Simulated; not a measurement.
**Localised basis functions on fluorite-type ScH2, an end member of the NbH2–ScH2 series (96 atoms)**

Aim: test how closely localised support functions follow the reference on fluorite-type ScH2, an end member of the NbH2–ScH2 series (96 atoms), and at what cost. A setting counts as converged where the r.m.s. difference of forces stays under 1 % of the r.m.s. force.

Program: an electronic-structure code. Level of theory: Kohn-Sham DFT, PBE, PAW (set soft_2), plane waves. Results are calculated unless marked as measured.

### 1. Starting point

The cell holds 96 atoms: 32 Sc and 64 H. Cell: a = 9.566 Å, b = 9.566 Å, c = 9.566 Å, α = 90.0°, β = 90.0°, γ = 90.0°. It derives from NbH2 (fluorite-type), repeated 2×2×2. Fluorite-type NbH2, 2 x 2 x 2 conventional cells, 32 of 32 Nb sites given to Sc at random (x = 1.000), lattice by Vegard's rule (a = 4.783 Å); every coordinate displaced by a Gaussian of 0.02 Å.

### 2. Plane-wave single point

The first run fixes the reference, at a cutoff of 420 eV.

Contents of input.yaml:

```yaml
crystal:
  lattice:
    - [9.5664, 0.0, 0.0]
    - [0.0, 9.5664, 0.0]
    - [0.0, 0.0, 9.5664]
  atoms:
    - { symbol: Sc, position: [0.00236, 0.00254, 0.99607] }
    - { symbol: H, position: [0.12304, 0.12458, 0.12674] }
    - { symbol: H, position: [0.37763, 0.3758, 0.37775] }
    - { symbol: Sc, position: [0.00213, 0.24983, 0.24716] }
    - { symbol: H, position: [0.1237, 0.37988, 0.37332] }
    - { symbol: H, position: [0.37479, 0.12554, 0.12506] }
    - { symbol: Sc, position: [0.24735, 0.9964, 0.2498] }
    - { symbol: H, position: [0.3771, 0.12725, 0.37533] }
    - { symbol: H, position: [0.12337, 0.37413, 0.12349] }
    - { symbol: Sc, position: [0.2507, 0.24868, 0.00135] }
    - { symbol: H, position: [0.37534, 0.37122, 0.12556] }
    - { symbol: H, position: [0.12458, 0.12729, 0.37832] }
    - { symbol: Sc, position: [0.99821, 0.00106, 0.50098] }
    - { symbol: H, position: [0.12414, 0.12612, 0.62181] }
    - { symbol: H, position: [0.37795, 0.37693, 0.87355] }
    - { symbol: Sc, position: [0.00201, 0.24923, 0.74737] }
    - { symbol: H, position: [0.12566, 0.37371, 0.87519] }
    - { symbol: H, position: [0.37279, 0.12736, 0.62638] }
    - { symbol: Sc, position: [0.24889, 0.99979, 0.75413] }
    - { symbol: H, position: [0.37695, 0.1251, 0.87574] }
    - { symbol: H, position: [0.12548, 0.37434, 0.62263] }
    - { symbol: Sc, position: [0.25073, 0.25, 0.4983] }
    - { symbol: H, position: [0.37328, 0.37625, 0.62673] }
    - { symbol: H, position: [0.12426, 0.12459, 0.87792] }
    - { symbol: Sc, position: [0.9984, 0.49964, 0.00112] }
    - { symbol: H, position: [0.12251, 0.62354, 0.13062] }
    - { symbol: H, position: [0.37265, 0.8761, 0.37795] }
    - { symbol: Sc, position: [0.00064, 0.74663, 0.25248] }
    - { symbol: H, position: [0.12675, 0.87652, 0.37297] }
    - { symbol: H, position: [0.3727, 0.62884, 0.12548] }
    - { symbol: Sc, position: [0.24846, 0.49909, 0.25037] }
    - { symbol: H, position: [0.37911, 0.62217, 0.37088] }
    - { symbol: H, position: [0.12384, 0.87211, 0.12688] }
    - { symbol: Sc, position: [0.24884, 0.7516, 0.00088] }
    - { symbol: H, position: [0.37763, 0.87281, 0.12707] }
    - { symbol: H, position: [0.12529, 0.62748, 0.37753] }
    - { symbol: Sc, position: [0.99433, 0.5035, 0.4974] }
    - { symbol: H, position: [0.129, 0.62334, 0.62466] }
    - { symbol: H, position: [0.37533, 0.87526, 0.87406] }
    - { symbol: Sc, position: [0.99905, 0.74962, 0.75392] }
    - { symbol: H, position: [0.1253, 0.8724, 0.87753] }
    - { symbol: H, position: [0.37292, 0.62633, 0.62464] }
    - { symbol: Sc, position: [0.25018, 0.49838, 0.74943] }
    - { symbol: H, position: [0.37707, 0.62883, 0.86932] }
    - { symbol: H, position: [0.12393, 0.87464, 0.62776] }
    - { symbol: Sc, position: [0.24839, 0.74925, 0.50055] }
    - { symbol: H, position: [0.3766, 0.87702, 0.62694] }
    - { symbol: H, position: [0.12508, 0.62328, 0.87408] }
    - { symbol: Sc, position: [0.50081, 0.00397, 0.99689] }
    - { symbol: H, position: [0.62722, 0.12657, 0.12457] }
    - { symbol: H, position: [0.8763, 0.37621, 0.3758] }
    - { symbol: Sc, position: [0.50456, 0.24966, 0.24806] }
    - { symbol: H, position: [0.62366, 0.37186, 0.37317] }
    - { symbol: H, position: [0.87466, 0.12628, 0.124] }
    - { symbol: Sc, position: [0.74967, 0.00119, 0.25116] }
    - { symbol: H, position: [0.87164, 0.12489, 0.37961] }
    - { symbol: H, position: [0.62231, 0.37757, 0.12319] }
    - { symbol: Sc, position: [0.75075, 0.24995, 0.9986] }
    - { symbol: H, position: [0.87588, 0.37686, 0.12377] }
    - { symbol: H, position: [0.62267, 0.12601, 0.37743] }
    - { symbol: Sc, position: [0.49797, 0.00194, 0.50048] }
    - { symbol: H, position: [0.62836, 0.12353, 0.6266] }
    - { symbol: H, position: [0.87777, 0.37635, 0.87486] }
    - { symbol: Sc, position: [0.4994, 0.24741, 0.74972] }
    - { symbol: H, position: [0.62547, 0.37554, 0.8737] }
    - { symbol: H, position: [0.87392, 0.12073, 0.62524] }
    - { symbol: Sc, position: [0.74711, 0.00038, 0.74869] }
    - { symbol: H, position: [0.87824, 0.12231, 0.87542] }
    - { symbol: H, position: [0.62345, 0.37216, 0.62411] }
    - { symbol: Sc, position: [0.74871, 0.25005, 0.50157] }
    - { symbol: H, position: [0.87349, 0.37872, 0.62488] }
    - { symbol: H, position: [0.62694, 0.12713, 0.87407] }
    - { symbol: Sc, position: [0.49703, 0.50209, 0.99777] }
    - { symbol: H, position: [0.62402, 0.62143, 0.12571] }
    - { symbol: H, position: [0.87421, 0.87762, 0.37271] }
    - { symbol: Sc, position: [0.49693, 0.75079, 0.25015] }
    - { symbol: H, position: [0.62356, 0.87844, 0.37681] }
    - { symbol: H, position: [0.87254, 0.62832, 0.12389] }
    [... 12 atom lines left out ...]
    - { symbol: Sc, position: [0.74722, 0.50368, 0.75308] }
    - { symbol: H, position: [0.87429, 0.62535, 0.87673] }
    - { symbol: H, position: [0.62404, 0.87584, 0.62166] }
    - { symbol: Sc, position: [0.75021, 0.74968, 0.50196] }
    - { symbol: H, position: [0.87522, 0.87569, 0.6256] }
    - { symbol: H, position: [0.6245, 0.62587, 0.87246] }
kpoints:
  mp_grid: { grid: [2, 2, 2] }
hamiltonian:
  xc: pbe
scf:
  occupations: { method: fermi_dirac, width: 0.05 }
output:
  forces: true
  stress: true
  populations: true
  dos:
    method: { smearing: { sigma: 0.1 } }
    de: 0.1
    projected: { site_lists: { H: [H], Sc: [Sc] } }
  eigenvalues: true
  write_density: true
  write_potential: true
  volumetric_format: npy
```

The run is started by

```
dft run input.yaml --threads 8 --pin off --max-ram 15872MiB --backend cpu --events-out ev --progress --plain --runs-dir out
```

Numbers of over 12 decimals in the logs are rounded to 6 here.

The log of the run:

```text
Engine: dft, aarch64-unknown-linux-gnu
Pseudopotentials: kind: paw
Pseudopotential: Sc, paw, valence charge 11, recommended cutoff 420 eV (normal), Sc.paw
Pseudopotential: H, paw, valence charge 1, recommended cutoff 420 eV (normal), H.paw
[... 5 lines on functional and potentials left out ...]
Crystal: 96 atoms, lattice volume = 875.479 Å³
Basis set: ecut = 420 eV, 17071 PW (Γ), exchange–correlation on 128×128×128 points (8 copies of the dense FFT grid, shifted against one another)
Bands: 304, of which v1, the nominal top of the filled ones, is band 208 counted from 1 (207 counted from 0)
Symmetry: 1 space group operations
Space group: P1 (ITA 1), of the structure as read, at distance tolerance 9.6e-5 Å
k-points: 8
[... 5 lines on functional and potentials left out ...]
Initial density: superposition of atomic densities (neutral atoms: chi_scale 0, normalization atom), corrected by the library's trained network
Initial wavefunctions: pseudopotential atomic-orbital guess
Functional: x = pbe(κ = 0.804, μ = 0.219515), c = pbe(β = 0.066725)
SCF iter   1: F=—  HF=-69426.727503 eV  |F-HF|=—  |Δ(HF+E_count)|=         —  Δρ=7.86e-4  dr2=6.20e-3  ethr=1.77e-3  ⟨swp⟩=5.0  Hψ=8850  notcnv=0  defer=93
preconditioner: auto → Resta (q_TF=auto, 2.410 Å⁻¹)  ε∞=7.2  [insulator: Δε(μ)=0.148 eV  Ē_g=6.367 eV  σ=0.050 eV  W_gap=0.52  n_scr=202 (ndim 8)  ℏωp=15.9 eV  f_vac=0.000  D(μ)=22.87/eV (n_scr^D=146)  ε∞_Penn≈7.2]
SCF iter   2: F=—  HF=-69426.723629 eV  |F-HF|=—  |Δ(HF+E_count)|=   3.87e-3  Δρ=4.07e-4  dr2=1.63e-3  ethr=1.49e-6  ⟨swp⟩=2.4  Hψ=4238  notcnv=0  defer=197
SCF iter   3: F=—  HF=-69426.725809 eV  |F-HF|=—  |Δ(HF+E_count)|=   2.18e-3  Δρ=9.25e-5  dr2=7.49e-5  ethr=3.91e-7  ⟨swp⟩=2.0  Hψ=2668  notcnv=0  defer=197
SCF iter   4: F=—  HF=-69426.727518 eV  |F-HF|=—  |Δ(HF+E_count)|=   1.71e-3  Δρ=2.99e-5  dr2=8.75e-6  ethr=1.80e-8  ⟨swp⟩=2.0  Hψ=2650  notcnv=0  defer=197
SCF iter   5: F=—  HF=-69426.727520 eV  |F-HF|=—  |Δ(HF+E_count)|=   2.34e-6  Δρ=5.57e-6  dr2=2.93e-7  ethr=2.10e-9  ⟨swp⟩=2.2  Hψ=2469  notcnv=0  defer=197
SCF iter   6: F=-69426.727520 eV  HF=-69426.727520 eV  |F-HF|=4.35e-9  |Δ(HF+E_count)|=   5.39e-8  Δρ=1.48e-6  dr2=1.97e-8  ethr=2.40e-11  ⟨swp⟩=11.5  Hψ=13723  notcnv=0
SCF 1 converged in 6 iterations: F = -69426.727520 eV  dr2 = 1.97e-8
  greatest PAW one-centre occupation: 0.998 electrons in one spin orbital (limit 2), on the Sc atom at site 87 (counted from 0), in its partial waves of l = 0
SCF converged after 6 iterations
Free energy (F): -69426.727520 eV
Harris-Foulkes:  -69426.727520 eV  (|F-HF|=4.35e-9)
Internal energy: -69426.549219 eV  (E = F + TS)
E sigma→0 (E₀):  -69426.638369 eV
Entropy (-TS):   -0.178302 eV (-1.857 meV/atom)
Fermi energy:    9.111836 eV
--- Per-component energies (eV) ---
  E_band       = -5416.267283
  E_kinetic    = 9308.024463
  E_local      = -27065.878792  (includes V_loc(G=0)·N_el)
  E_nonlocal   = 2688.871072
  E_hartree    = 9173.265466
  E_xc         = -3973.905104
  E_vxc        = -4958.277503  (∫ρ·V_xc dr)
  E_paw        = -30595.395836  (= ΣΔE_a)
  E_vpaw       = -3735.473518  (= ΣTr[D̂ρ^β])
  E_aug_tail   = -0.082011  (compensation charges beyond the density's cutoff)
  E_ewald      = -28961.448476
  E_smearing   = -0.178302  (= −TS)
  E_closure    = 0.000000  (closes the sum)
  Σ components = -69426.727520   (vs F -69426.727520, Δ=0.00e0)
--- Forces (eV/Å), atoms counted from 1 ---
  atom   1  Sc    -0.31662868    -0.37050780     0.50620012
  atom   2  H      0.10772911    -0.03068334    -0.07686223
  atom   3  H     -0.07215458    -0.06041132    -0.15316294
  atom   4  Sc    -0.29690797     0.05612726     0.34215943
  atom   5  H     -0.00535325    -0.16929323     0.07029643
  atom   6  H      0.03788673    -0.07819977     0.02544511
  atom   7  Sc     0.27202218     0.37615116    -0.00284915
  atom   8  H     -0.09736997    -0.09104097    -0.09452017
  atom   9  H      0.09329292     0.01477213     0.01575913
  atom  10  Sc    -0.00809090     0.13320115    -0.07729727
  atom  11  H     -0.00889067     0.17761813    -0.01051896
  atom  12  H     -0.01821697    -0.10269237    -0.16627099
  atom  13  Sc     0.14906697    -0.17349782    -0.05772607
  atom  14  H      0.06649196    -0.06332142     0.11640519
[...]
atom  95  H     -0.03227974    -0.03361278     0.02678680
  atom  96  H     -0.04659861     0.00071939     0.16689195
  max |Σ_I F_I| component: 2.47e-6 eV/Å
--- Stress (GPa, compression-positive) ---
       -0.512936      -0.004848       0.146064
       -0.004848      -0.510824      -0.196325
        0.146064      -0.196325      -0.512153
  P = ⅓ Tr σ = -0.5120 GPa (-5.120 kbar)
--- Band table (eV; the first three rows and the last of 8) ---
  k-point 0: bands = ["-40.3491", "-40.3369", "-40.3275", "-40.3253", [... 288 levels ...], "12.7151", "12.7180", "12.7192", "12.7209", "12.7223", "12.7235", "12.7245", "12.7253", "12.7268", "12.7279", "12.7304", "12.9742"]
[...]
--- Löwdin populations: 96 sites ---
  site symbol       q [e]
     0     Sc     10.4131
     1      H      1.2629
     2      H      1.2658
[...]
95      H      1.2606
  spilling = 0.004666 (of n_electrons = 416.000000)
```

The job ended after 46 s (8 threads of Arm Neoverse V2, shared host; peak memory 9.2 GiB; 6.1 min of CPU time).

In the SCF lines HF is the Harris–Foulkes energy and dr2 the Hartree energy of the density residual, in eV; the loop may stop once dr2 is under the threshold and the program's other checks hold. Hψ counts applications of the Hamiltonian.

The run gave:

- free energy: -69426.7275 eV
- free energy per atom: -723.1951 eV/atom
- SCF cycles: 6
- pressure: -0.512 GPa
- r.m.s. force component: 0.1376 eV/Å
- longest force: 0.7027 eV/Å
- Fermi energy: 9.112 eV
- levels partly filled by over 2 per cent: 25
- spilling of the projection: 0.004666

The r.m.s. force component of 0.14 eV/Å sets the scale for the differences below.

### 3. Support functions low

With localised support functions most steps grow linearly with size, though the diagonalisation grows faster unless the density matrix is cut; this run measures error and cost at this size. The level low gives here a grid of 48×48×48 points and a radius of 3.34 Å.

This step: Kohn-Sham DFT, PBE, PAW (set soft_2), localised support functions (low).

input.yaml, the sections that differ from step 2:

```yaml
scf:
  occupations: { method: fermi_dirac, width: 0.05 }
  eigensolver: { kind: { support_functions: { accuracy: low } } }
  max_iter: 150
output:
  forces: true
  eigenvalues: true
# crystal, kpoints, hamiltonian: as in step 2
```

The log of the run:

```text
Warning: scf.eigensolver.kind.support_functions: disabling space-group detection — the functions' gradient is summed over unrotated k-points, so no spatial operation reduces the k-mesh or symmetrises the density; time reversal is kept, so that k and −k are solved as one point where they differ and the mesh holds both, and exact exchange and, on two spinor components, a DFT+U term hold to it where the run has them: [...]
settings of this run that can trade accuracy for cost: scf.eigensolver.kind.support_functions; scf.eigensolver.kind.support_functions.accuracy: low [...]
[...]
Crystal: 96 atoms, lattice volume = 875.479 Å³
Basis set: ecut = 420 eV, 17071 PW (Γ), exchange–correlation on 128×128×128 points (8 copies of the dense FFT grid, shifted against one another)
Bands: 250, of which v1, the nominal top of the filled ones, is band 208 counted from 1 (207 counted from 0)
Symmetry: 1 space group operations
k-points: 8
[...]
Eigensolver: Support functions (low, 48×48×48 points, laid for a spacing of at most 0.237286 Å, radius 3.335235 Å, 1 species' potentials softened for the grid, 2 wholly corrected for its errors in the mean over positions, 2 with the egg-box correction, energy correction by stochastic trace)
[...]
SCF iter   1: F=—  HF=-69409.377873 eV  |F-HF|=—  |Δ(HF+E_count)|=         —  Δρ=8.29e-2  dr2=5.16e1  ethr=1.00e-1
[...]
SCF iter   8: F=—  HF=-69426.864604 eV  |F-HF|=—  |Δ(HF+E_count)|=   3.74e-3  Δρ=5.07e-5  dr2=1.11e-5  ethr=8.12e-7  κ⁻¹=1.5e-6(r=6)
SCF iter   9: F=-69426.868086 eV  HF=-69426.868092 eV  |F-HF|=5.92e-6  |Δ(HF+E_count)|=   3.49e-3  Δρ=2.96e-5  dr2=1.11e-5  ethr=2.67e-9
SCF 1 converged in 9 iterations: F = -69426.892987 eV  dr2 = 1.11e-5
[...]
SCF converged after 9 iterations
Stability not checked: this state was not tested for a lower state beside it, because the mixer in use, unlike msr1, does not test its closes by its own steps (another_mixer; see scf.mixing.algorithm and scf.lower_state_search)
Free energy (F): -69426.892987 eV
[...]
Internal energy: -69426.714802 eV  (E = F + TS)
E sigma→0 (E₀):  -69426.803895 eV
Entropy (-TS):   -0.178185 eV (-1.856 meV/atom)
Fermi energy:    9.111216 eV
[...]
Σ components = -69426.892987   (vs F -69426.892987, Δ=0.00e0)
--- Forces (eV/Å), atoms counted from 1 ---
  atom   1  Sc    -0.31611054    -0.36967008     0.50579087
  atom   2  H      0.10739794    -0.03063337    -0.07708681
  atom   3  H     -0.07232812    -0.06046429    -0.15306030
  atom   4  Sc    -0.29604765     0.05661258     0.34193750
[...]
atom  96  H     -0.04665513     0.00053770     0.16641784
  max |Σ_I F_I| component: 1.88e-3 eV/Å
--- Band table (eV; the first three rows and the last of 8) ---
[...]
```

The job ended after 59 s (8 threads; peak memory 2.2 GiB; 7.4 min of CPU time).

The program notes that the band table was not solved further than the SCF left it and it switched symmetry off.

Keys that differ from the reference: support_functions.accuracy = "low" and scf.max_iter = 150.

Forces differ from the reference by 0.31 meV/Å r.m.s., 0.23 % of their size, well within a tolerance of 1 %; the energy by -1.7 meV/atom.

### 4. Support functions medium

The level medium is asked for. Here it resolves to the same grid and radius as in the run with support functions low, so the basis is not new.

This step: Kohn-Sham DFT, PBE, PAW (set soft_2), localised support functions (medium).

input.yaml, the sections that differ from step 3:

```yaml
scf:
  occupations: { method: fermi_dirac, width: 0.05 }
  eigensolver: { kind: { support_functions: { accuracy: medium } } }
  max_iter: 150
# crystal, kpoints, hamiltonian, output: as in step 3
```

The log of the run:

```text
[...]
Crystal: 96 atoms, lattice volume = 875.479 Å³
Basis set: ecut = 420 eV, 17071 PW (Γ), exchange–correlation on 128×128×128 points (8 copies of the dense FFT grid, shifted against one another)
Bands: 250, of which v1, the nominal top of the filled ones, is band 208 counted from 1 (207 counted from 0)
Symmetry: 1 space group operations
k-points: 8
[...]
Eigensolver: Support functions (medium, 48×48×48 points, laid for a spacing of at most 0.237286 Å, radius 3.335235 Å, 1 species' potentials softened for the grid, 2 wholly corrected for its errors in the mean over positions, 2 with the egg-box correction, energy correction by stochastic trace)
[...]
SCF iter   1: F=—  HF=-69409.377873 eV  |F-HF|=—  |Δ(HF+E_count)|=         —  Δρ=8.29e-2  dr2=5.16e1  ethr=1.00e-1
[...]
SCF iter   9: F=—  HF=-69426.868092 eV  |F-HF|=—  |Δ(HF+E_count)|=   3.49e-3  Δρ=2.96e-5  dr2=1.11e-5  ethr=2.67e-9  κ⁻¹=4.6e-8(r=7)
SCF iter  10: F=-69426.868089 eV  HF=-69426.868089 eV  |F-HF|=6.85e-7  |Δ(HF+E_count)|=   2.30e-6  Δρ=9.46e-6  dr2=9.35e-7  ethr=2.67e-9
SCF 1 converged in 10 iterations: F = -69426.892992 eV  dr2 = 9.35e-7
[...]
SCF converged after 10 iterations
[...]
Free energy (F): -69426.892992 eV
[...]
Internal energy: -69426.714799 eV  (E = F + TS)
E sigma→0 (E₀):  -69426.803896 eV
Entropy (-TS):   -0.178194 eV (-1.856 meV/atom)
Fermi energy:    9.111442 eV
[...]
Σ components = -69426.892992   (vs F -69426.892992, Δ=0.00e0)
--- Forces (eV/Å), atoms counted from 1 ---
  atom   1  Sc    -0.31616413    -0.36969721     0.50580833
  atom   2  H      0.10740173    -0.03062684    -0.07708046
  atom   3  H     -0.07233008    -0.06046263    -0.15306575
  atom   4  Sc    -0.29605931     0.05658863     0.34195263
[...]
atom  96  H     -0.04665664     0.00054239     0.16642541
  max |Σ_I F_I| component: 1.78e-3 eV/Å
--- Band table (eV; the first three rows and the last of 8) ---
[...]
```

It took 63 s on 8 threads; peak memory 2.2 GiB.

Keys that differ from the reference: support_functions.accuracy = "medium" and scf.max_iter = 150.

Forces differ from the reference by 0.30 meV/Å r.m.s., 0.22 % of their size, well within a tolerance of 1 %; the energy by -1.7 meV/atom.

### 5. Support functions medium, radius 2.83 Å

The radius confines each support function; a larger one gives more freedom and more work per atom.

input.yaml, the sections that differ from step 4:

```yaml
scf:
  occupations: { method: fermi_dirac, width: 0.05 }
  eigensolver: { kind: { support_functions: { accuracy: medium, radius: 2.83 } } }
  max_iter: 150
# crystal, kpoints, hamiltonian, output: as in step 4
```

The log of the run:

```text
Warning: scf.eigensolver.kind.support_functions: disabling space-group detection — the functions' gradient is summed over unrotated k-points, so no spatial operation reduces the k-mesh or symmetrises the density; time reversal is kept, so that k and −k are solved as one point where they differ and the mesh holds both, and exact exchange and, on two spinor components, a DFT+U term hold to it where the run has them: [...]
settings of this run that can trade accuracy for cost: scf.eigensolver.kind.support_functions [...]
Engine: dft, aarch64-unknown-linux-gnu
Pseudopotentials: kind: paw
Pseudopotential: Sc, paw, valence charge 11, recommended cutoff 420 eV (normal), Sc.paw
Pseudopotential: H, paw, valence charge 1, recommended cutoff 420 eV (normal), H.paw
[... 5 lines on functional and potentials left out ...]
Error: SCF: the radius of support functions is under 3.17 Å, the least for these sites at the functions' level (scf.eigensolver.kind.support_functions.accuracy). Use scf.eigensolver.kind: auto, or type scf.eigensolver.kind.support_functions.radius at least as long, [...]
```

The job ended after 0.78 s (8 threads; peak memory 0.23 GiB).

The program refuses radii under 3.17 Å for these atoms at this level.

(Part 1 of 2 ends here.)

[Logs are printed without paths, hosts, clocks, repeated set-up lines and the standing remarks that a program may print on its own settings, such as how far it seeks lower states.]

[Hosts, paths, dates, database ids (printed as entryN), source tags and the programs' standing remarks are cut or masked in the printed files.]
